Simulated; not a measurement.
# EuSnP: which magnetic order is lowest

A self-consistent run ends on one state, which hangs on the start. Several orders of EuSnP are therefore started and their energies compared.

Calculated with an electronic-structure code; PBEsol with U = 6 eV on Eu f; plane-wave spin-polarised DFT, collinear, default PAW files, self-consistent single point.

## Step 1: The starting structure

Symmetry: P4/nmm, No. 129, tetragonal system. The conventional cell has a = 4.278 Å, b = 4.278 Å, c = 8.762 Å, α = 90.00°, β = 90.00°, γ = 90.00°. Nearest to Eu lie 5 P at 2.96 to 3.03 Å. Nearest to Sn lie 1 P at 2.45 Å. Nearest to P lie 1 Sn at 2.45 Å and 5 Eu at 2.96 to 3.03 Å. Farther neighbours are not listed.

## Step 2: Run 1 (ferro ++)

The first start has every moment pointing the same way.

File input.yaml:

```yaml
crystal:
  lattice:
    - [4.2783, 0.0, 0.0]
    - [0.0, 4.2783, 0.0]
    - [0.0, 0.0, 8.762]
  atoms:
    - { symbol: Eu, position: [0.5, 0.0, 0.83066], spin: 7.0 }
    - { symbol: Eu, position: [0.0, 0.5, 0.16934], spin: 7.0 }
    - { symbol: Sn, position: [0.5, 0.0, 0.44808] }
    - { symbol: Sn, position: [0.0, 0.5, 0.55192] }
    - { symbol: P, position: [0.5, 0.0, 0.1681] }
    - { symbol: P, position: [0.0, 0.5, 0.8319] }
magnetization:
  spin_polarized: true
kpoints:
  mp_grid: { grid: [10, 10, 6] }
hamiltonian:
  xc: pbesol
  hubbard:
    sites: [{ species: Eu, l: f, u_eff: 6.0 }]
    projectors: ortho-atomic
scf:
  occupations: { method: fermi_dirac, width: 0.1 }
checkpoint:
  write: ground.run
  compress: false
  write_wavefunctions: false
  write_every: 100000
```

Launch:

```sh
> dft run input.yaml --threads 8 --pin off --max-ram 15360MiB --backend cpu --events-out ev --progress --plain --runs-dir out
```

Numbers of over 12 decimals in the logs are rounded to 6 here.

The program printed:

```text
Engine: dft, x86_64-unknown-linux-gnu
Pseudopotentials: kind: paw
Pseudopotential: Eu, paw, valence charge 17, recommended cutoff 420 eV (normal), Eu.paw
Pseudopotential: Sn, paw, valence charge 14, recommended cutoff 420 eV (normal), Sn.paw
Pseudopotential: P, paw, valence charge 5, recommended cutoff 420 eV (normal), P.paw
Functional definition: PBEsol
  exchange = pbesol_x
  correlation = pbesol_c
Crystal: 6 atoms, lattice volume = 160.378 Å³
Basis set: ecut = 420 eV, 3117 PW (Γ)
Bands: 54, of which v1, the nominal top of the filled ones, is band 36 counted from 1 (35 counted from 0)
Symmetry: 16 space group operations
Space group: P4/nmm (ITA 129), of the structure as read, at distance tolerance 5.4e-5 Å
Magnetic group: BNS 129.411 (UNI 1071), of the structure as read, at distance tolerance 5.4e-5 Å
k-points: 84 of 600
Non-local potential: Eu, projectors of the file, l = 0: 3, l = 1: 2, l = 2: 2, l = 3: 3
Non-local potential: Sn, projectors of the file, l = 0: 2, l = 1: 2, l = 2: 2, l = 3: 2
Non-local potential: P, projectors of the file, l = 0: 2, l = 1: 2, l = 2: 2
PAW form: soft (Blöchl's): semilocal exchange-correlation on the pseudo side does not see the compensation charge
PAW frozen core: Eu, regenerated for the run's functional, and the local potential with it (the file was generated under x = pbe(κ = 0.804, μ = 0.219515), c = pbe(β = 0.066725))
PAW frozen core: Sn, regenerated for the run's functional, and the local potential with it (the file was generated under x = pbe(κ = 0.804, μ = 0.219515), c = pbe(β = 0.066725))
PAW frozen core: P, regenerated for the run's functional, and the local potential with it (the file was generated under x = pbe(κ = 0.804, μ = 0.219515), c = pbe(β = 0.066725))
PAW one-centre angular grid: Eu, 590 points (default); XC on 64 Gauss nodes
PAW one-centre angular grid: Sn, 590 points (default); XC on 64 Gauss nodes
PAW one-centre angular grid: P, 110 points (default); XC on 64 Gauss nodes
Initial density: superposition of atomic densities (chi_scale 0.1, normalization cell, long waves kept (reshape's long-wave potential 0.26 eV rms))
Initial wavefunctions: pseudopotential atomic-orbital guess
Functional: x = pbesol(κ = 0.804, μ = 0.123457), c = pbesol(β = 0.046)
SCF iter   1: F=—  HF=-30709.945650 eV  |F-HF|=—  |Δ(HF+E_count)|=         —  Δρ=4.19e-2 (↑4.19e-2 ↓2.72e-2)  dr2=3.98e0  dr2_m=9.79e-1  M=13.737 μB ∫|m|=13.992 μB  β_m=0.30  ethr=3.10e-3  ⟨swp⟩=7.1  Hψ=41325  notcnv=0  defer=136
preconditioner: auto → Kerker (q_TF=auto, 2.387 Å⁻¹)  [metal: Δε(μ)=0.004 eV  Ē_g=16.136 eV  σ=0.100 eV  W_gap=0.01  n_scr=38 (ndim 8)  ℏωp=24.2 eV  f_vac=0.000  D(μ)=1.36/eV (n_scr^D=2)]
spin=Collinear: Kerker preconditioning applied to the charge; magnetization (m = ρ↑ − ρ↓) channel mixes plain (no charge-response kernel on spin).
SCF iter   2: F=—  HF=-30710.784855 eV  |F-HF|=—  |Δ(HF+E_count)|=   8.39e-1  Δρ=2.33e-2 (↑2.33e-2 ↓1.90e-2)  dr2=1.55e0  dr2_m=3.97e-1  M=13.696 μB ∫|m|=13.986 μB  β_m=0.45  ethr=3.10e-3  ⟨swp⟩=3.8  Hψ=17322  notcnv=0  defer=3
SCF iter   3: F=—  HF=-30712.027489 eV  |F-HF|=—  |Δ(HF+E_count)|=    1.24e0  Δρ=2.04e-2 (↑2.04e-2 ↓7.57e-3)  dr2=1.20e0  dr2_m=1.43e-1  M=13.911 μB ∫|m|=14.239 μB  β_m=0.50  ethr=2.16e-3  ⟨swp⟩=4.1  Hψ=18454  notcnv=0  defer=6
SCF iter   4: F=—  HF=-30712.677528 eV  |F-HF|=—  |Δ(HF+E_count)|=   6.50e-1  Δρ=7.46e-3 (↑7.46e-3 ↓2.85e-3)  dr2=2.96e-1  dr2_m=1.72e-2  M=13.973 μB ∫|m|=14.319 μB  β_m=0.74  ethr=1.66e-3  ⟨swp⟩=5.5  Hψ=22792  notcnv=0  defer=25
SCF iter   5: F=—  HF=-30712.666528 eV  |F-HF|=—  |Δ(HF+E_count)|=   1.10e-2  Δρ=1.46e-3 (↑1.46e-3 ↓1.21e-3)  dr2=3.73e-2  dr2_m=2.50e-4  M=13.962 μB ∫|m|=14.306 μB  β_m=0.87  ethr=4.11e-4  ⟨swp⟩=6.5  Hψ=23342  notcnv=0  defer=38
SCF iter   6: F=—  HF=-30712.693716 eV  |F-HF|=—  |Δ(HF+E_count)|=   2.72e-2  Δρ=2.31e-3 (↑2.31e-3 ↓3.68e-4)  dr2=9.57e-3  dr2_m=1.54e-3  M=13.918 μB ∫|m|=14.282 μB  β_m=0.94  ethr=5.18e-5  ⟨swp⟩=4.9  Hψ=21069  notcnv=0  defer=49
SCF iter   7: F=—  HF=-30712.692992 eV  |F-HF|=—  |Δ(HF+E_count)|=   7.23e-4  Δρ=1.36e-3 (↑1.36e-3 ↓1.46e-4)  dr2=3.40e-3  dr2_m=6.78e-4  M=13.912 μB ∫|m|=14.283 μB  β_m=0.93  ethr=1.33e-5  ⟨swp⟩=3.5  Hψ=16671  notcnv=0  defer=6
SCF iter   8: F=—  HF=-30712.696096 eV  |F-HF|=—  |Δ(HF+E_count)|=   3.10e-3  Δρ=1.28e-3 (↑1.28e-3 ↓1.10e-4)  dr2=3.15e-3  dr2_m=6.05e-4  M=13.898 μB ∫|m|=14.278 μB  β_m=0.88  ethr=4.72e-6  ⟨swp⟩=3.1  Hψ=15589  notcnv=0  defer=7
SCF iter   9: F=—  HF=-30712.697076 eV  |F-HF|=—  |Δ(HF+E_count)|=   9.79e-4  Δρ=4.86e-4 (↑4.86e-4 ↓6.43e-5)  dr2=5.46e-4  dr2_m=8.55e-5  M=13.895 μB ∫|m|=14.279 μB  β_m=0.94  ethr=4.38e-6  ⟨swp⟩=2.9  Hψ=16052  notcnv=0  defer=10
SCF iter  10: F=—  HF=-30712.697369 eV  |F-HF|=—  |Δ(HF+E_count)|=   2.94e-4  Δρ=1.50e-4 (↑1.50e-4 ↓2.69e-5)  dr2=6.22e-5  dr2_m=7.90e-6  M=13.893 μB ∫|m|=14.279 μB  β_m=0.90  ethr=7.58e-7  ⟨swp⟩=2.3  Hψ=15366  notcnv=0  defer=3
Initial density: handed on by an earlier stage of this run
iter 1 solved again at ethr=1.50e-7 eV; its pass at ethr=1.39e-6 eV (dr2=1.08e-4 eV) is discarded
SCF iter   1: F=—  HF=-30712.697640 eV  |F-HF|=—  |Δ(HF+E_count)|=         —  Δρ=5.11e-4 (↑5.11e-4 ↓5.47e-5)  dr2=5.63e-4  dr2_m=9.54e-5  M=13.886 μB ∫|m|=14.275 μB  ethr=1.50e-7  ⟨swp⟩=2.6  Hψ=85872  notcnv=0  defer=2
iteration 1: the SCF starts in the orbital order of the open f shells that the search before it chose, by its bands or by converging an SCF in each of two, with that order's moments; no other order was found more than 0.2 meV higher (one found slightly lower counts as degenerate)
preconditioner: auto → Kerker (q_TF=auto, 2.387 Å⁻¹)  [metal: Δε(μ)=0.026 eV  Ē_g=16.277 eV  σ=0.100 eV  W_gap=0.06  n_scr=38 (ndim 8)  ℏωp=24.2 eV  f_vac=0.000  D(μ)=1.75/eV (n_scr^D=2)]
spin=Collinear: Kerker preconditioning applied to the charge; magnetization (m = ρ↑ − ρ↓) channel mixes plain (no charge-response kernel on spin).
SCF iter   2: F=—  HF=-30712.699142 eV  |F-HF|=—  |Δ(HF+E_count)|=   1.50e-3  Δρ=1.20e-3 (↑1.20e-3 ↓2.79e-4)  dr2=8.74e-3  dr2_m=4.07e-4  M=13.899 μB ∫|m|=14.285 μB  β_m=0.30  ethr=1.50e-7  ⟨swp⟩=3.7  Hψ=22702  notcnv=0
SCF iter   3: F=—  HF=-30712.698082 eV  |F-HF|=—  |Δ(HF+E_count)|=   1.06e-3  Δρ=2.71e-4 (↑2.71e-4 ↓2.01e-4)  dr2=3.46e-3  dr2_m=4.04e-6  M=13.893 μB ∫|m|=14.280 μB  β_m=0.34  ethr=1.50e-7  ⟨swp⟩=2.8  Hψ=18034  notcnv=0  defer=8
SCF iter   4: F=—  HF=-30712.697832 eV  |F-HF|=—  |Δ(HF+E_count)|=   2.50e-4  Δρ=1.43e-4 (↑1.36e-4 ↓1.43e-4)  dr2=1.68e-3  dr2_m=2.57e-6  M=13.891 μB ∫|m|=14.279 μB  β_m=0.56  ethr=1.50e-7  ⟨swp⟩=2.0  Hψ=12869  notcnv=0  defer=7
SCF iter   5: F=—  HF=-30712.697588 eV  |F-HF|=—  |Δ(HF+E_count)|=   2.44e-4  Δρ=8.25e-5 (↑8.25e-5 ↓4.63e-5)  dr2=6.58e-5  dr2_m=1.59e-6  M=13.888 μB ∫|m|=14.277 μB  β_m=0.78  ethr=1.50e-7  ⟨swp⟩=2.4  Hψ=13234  notcnv=0  defer=7
SCF iter   6: F=—  HF=-30712.697578 eV  |F-HF|=—  |Δ(HF+E_count)|=   1.00e-5  Δρ=1.58e-5 (↑1.57e-5 ↓1.58e-5)  dr2=2.66e-6  dr2_m=9.71e-8  M=13.887 μB ∫|m|=14.277 μB  β_m=0.83  ethr=9.14e-8  ⟨swp⟩=1.8  Hψ=12118  notcnv=0  defer=7
SCF iter   7: F=—  HF=-30712.697578 eV  |F-HF|=—  |Δ(HF+E_count)|=   1.60e-7  Δρ=1.74e-5 (↑1.74e-5 ↓7.34e-6)  dr2=1.31e-6  dr2_m=1.00e-7  M=13.887 μB ∫|m|=14.277 μB  β_m=0.92  ethr=3.69e-9  ⟨swp⟩=2.5  Hψ=15332  notcnv=0  defer=7
SCF iter   8: F=-30712.697578 eV  HF=-30712.697578 eV  |F-HF|=1.30e-8  |Δ(HF+E_count)|=   1.17e-8  Δρ=3.15e-6 (↑3.15e-6 ↓2.10e-6)  dr2=4.75e-8  dr2_m=2.74e-9  M=13.887 μB ∫|m|=14.277 μB  ethr=1.39e-10  ⟨swp⟩=8.3  Hψ=46470  notcnv=0
SCF 1 converged in 8 iterations: F = -30712.697578 eV  dr2 = 4.75e-8
  greatest PAW one-centre occupation: 1.000 electrons in one spin orbital (limit 2), on the Eu atom at site 1 (counted from 0), in its partial waves of l = 0
SCF converged after 18 iterations (10 of them in the search for the orbital order of the open f shells)
Magnetization: 13.8872 μB (42.9436 up, 29.0564 down)
Absolute magnetization: 14.2782 μB (∫|ρ↑−ρ↓|, with the PAW one-centre terms)
Spin contamination: 0.1545 ħ² per cell (⟨S²⟩ above its minimum at these occupations)
Per-site moments (μB) at R_I (Å): [(6.837749, 1.219618), (6.837749, 1.219618), (-0.00504652, 1.0119387135), (-0.00504652, 1.0119387135), (-0.064725, 1.0119387135), (-0.064725, 1.0119387135)]
Free energy (F): -30712.697578 eV
Harris-Foulkes:  -30712.697578 eV  (|F-HF|=1.30e-8)
Internal energy: -30712.638943 eV  (E = F + TS)
E sigma→0 (E₀):  -30712.668261 eV
Entropy (-TS):   -0.058635 eV (-9.773 meV/atom)
Fermi energy:    9.685886 eV
--- Per-component energies (eV) ---
  E_band       = -213.267304
  E_kinetic    = 1216.881088
  E_local      = -6157.709929  (includes V_loc(G=0)·N_el)
  E_nonlocal   = 971.219732
  E_hartree    = 2849.189548
  E_xc         = -1231.685620
  E_vxc        = -719.221972  (∫ρ·V_xc dr)
  E_hubbard    = 0.503002  (on-site DFT+U / exact-exchange correction)
  E_vhub       = -40.611806  (the Hubbard potential's part of the band-sum identity)
  E_paw        = -21820.349238  (= ΣΔE_a)
  E_vpaw       = -1182.202961  (= ΣTr[D̂ρ^β])
  E_aug_tail   = 0.000005  (compensation charges beyond the density's cutoff)
  E_ewald      = -6542.523067
  E_core_change = 1.835534  (= ΣΔE_core)
  E_smearing   = -0.058635  (= −TS)
  E_closure    = 0.000000  (closes the sum)
  Σ components = -30712.697578   (vs F -30712.697578, Δ=0.00e0)
--- Band table (eV; the first three rows and the last of 168) ---
  k-point 0 ↑: bands = [... 32 lower, 8.2126, 8.2614, 8.2614, 8.2663, 8.2676, 8.2715, 8.5275, 8.5275, ... 14 higher]
  k-point 1 ↑: bands = [... 32 lower, 8.2121, 8.2533, 8.2533, 8.2662, 8.2968, 8.3640, 8.5312, 8.5312, ... 14 higher]
  k-point 2 ↑: bands = [... 32 lower, 8.2123, 8.2451, 8.2451, 8.2660, 8.4586, 8.5370, 8.5370, 8.6339, ... 14 higher]
  k-point 83 ↓: bands = [... 32 lower, 11.9858, 11.9858, 14.6232, 14.6232, 15.1961, 15.1961, 15.9642, 15.9642, ... 14 higher]
Occupation matrices written to <dir>
```

Elapsed: 48 s, on 8 threads of Intel Xeon at 2.70GHz, shared host; peak memory 1.6 GiB; 5.2 min of CPU time.

In the SCF lines HF is the Harris–Foulkes energy and dr2 the Hartree energy of the density residual, in eV; the loop may stop once dr2 is under the threshold and the program's other checks hold. Hψ counts applications of the Hamiltonian.

Site moment by atom:

| atom | site moment (μB) |
| --- | --- |
| Eu1 | 6.84 |
| Eu2 | 6.84 |
| Sn3 | -0.01 |
| Sn4 | -0.01 |
| P5 | -0.06 |
| P6 | -0.06 |

The run ends ferromagnetic, with moments up to 6.84 μB.

## Step 3: Run 2 (antiferro +−)

Now an order with opposed moments, at the same cutoff and smearing.

Edit input.yaml of step 2 so:

```diff
@@ -7,3 +7,3 @@
     - { symbol: Eu, position: [0.5, 0.0, 0.83066], spin: 7.0 }
-    - { symbol: Eu, position: [0.0, 0.5, 0.16934], spin: 7.0 }
+    - { symbol: Eu, position: [0.0, 0.5, 0.16934], spin: -7.0 }
     - { symbol: Sn, position: [0.5, 0.0, 0.44808] }
```

The program printed:

```text
[...]
Crystal: 6 atoms, lattice volume = 160.378 Å³
Basis set: ecut = 420 eV, 3117 PW (Γ)
Bands: 54, of which v1, the nominal top of the filled ones, is band 36 counted from 1 (35 counted from 0)
Symmetry: 8 space group operations
[...]
k-points: 84 of 600 (time reversal used)
[...]
Starting magnetic order: antiferromagnet; an inversion exchanges its spin sublattices: spin-degenerate at every k-point
[...]
SCF iter   1: F=—  HF=-30709.934682 eV  |F-HF|=—  |Δ(HF+E_count)|=         —  Δρ=3.53e-2 (↑3.53e-2 ↓3.53e-2)  dr2=3.97e0  dr2_m=9.77e-1  M=-0.000 μB ∫|m|=13.869 μB  β_m=0.30  ethr=3.10e-3  ⟨swp⟩=6.8  Hψ=42239  notcnv=0  defer=184
[...]
SCF iter   9: F=-30712.689164 eV  HF=-30712.689164 eV  |F-HF|=1.46e-10  |Δ(HF+E_count)|=   2.71e-8  Δρ=1.21e-6 (↑1.16e-6 ↓1.21e-6)  dr2=1.34e-8  dr2_m=3.05e-10  M=-0.000 μB ∫|m|=14.167 μB  ethr=1.39e-10  ⟨swp⟩=8.3  Hψ=42972  notcnv=0
SCF 1 converged in 9 iterations: F = -30712.689164 eV  dr2 = 1.34e-8
[...]
SCF converged after 18 iterations (9 of them in the search for the orbital order of the open f shells)
Magnetization: -0.0000 μB (36.0000 up, 36.0000 down)
Absolute magnetization: 14.1660 μB (∫|ρ↑−ρ↓|, with the PAW one-centre terms)
[...]
Per-site moments (μB) at R_I (Å): [(6.837402, 1.219618), (-6.837403, 1.219618), (-0.00436131, 1.0119387135), (0.00436131, 1.0119387135), (0.038530, 1.0119387135), (-0.038530, 1.0119387135)]
Free energy (F): -30712.689164 eV
[...]
Internal energy: -30712.632692 eV  (E = F + TS)
E sigma→0 (E₀):  -30712.660928 eV
Entropy (-TS):   -0.056472 eV (-9.412 meV/atom)
Fermi energy:    9.687667 eV
[...]
--- Band table (eV; the first three rows and the last of 168) ---
  k-point 0 ↑: bands = [... 32 lower, 8.4287, 9.3761, 9.3761, 9.8535, 9.8535, 10.2916, 11.4319, 12.4772, ... 14 higher]
  k-point 1 ↑: bands = [... 32 lower, 8.3963, 9.3318, 9.3318, 9.9982, 9.9982, 10.3103, 11.3782, 11.7670, ... 14 higher]
  k-point 2 ↑: bands = [... 32 lower, 8.5750, 9.2801, 9.2801, 10.2837, 10.2837, 10.3522, 10.7426, 11.2721, ... 14 higher]
  k-point 83 ↓: bands = [... 32 lower, 8.2997, 8.5222, 8.5849, 9.3742, 9.3742, 10.1953, 10.1953, 11.6352, ... 14 higher]
Occupation matrices written to <dir>
```

It took 56 s on 8 threads; peak memory 1.7 GiB; 6.6 min of CPU time.

Site moment by atom:

| atom | site moment (μB) |
| --- | --- |
| Eu1 | 6.84 |
| Eu2 | -6.84 |
| Sn3 | 0.00 |
| Sn4 | 0.00 |
| P5 | 0.04 |
| P6 | -0.04 |

The run ends antiferromagnetic, with moments up to 6.84 μB, 1.40 meV an atom above the first run in free energy.

(Part 1 of 2 ends here.)

[Logs and program files are shortened in this print: banners, set-up blocks, solver, clock and traceback lines can be left out without a mark of their own.]

[Logs are printed without paths, hosts, clocks, repeated set-up lines and the standing remarks that a program may print on its own settings, such as how far it seeks lower states.]

[Hosts, paths, dates, database ids (printed as entryN), source tags and the programs' standing remarks are cut or masked in the printed files.]

[Where a cell is said to come from a database of computed structures, the database is the Materials Project.]
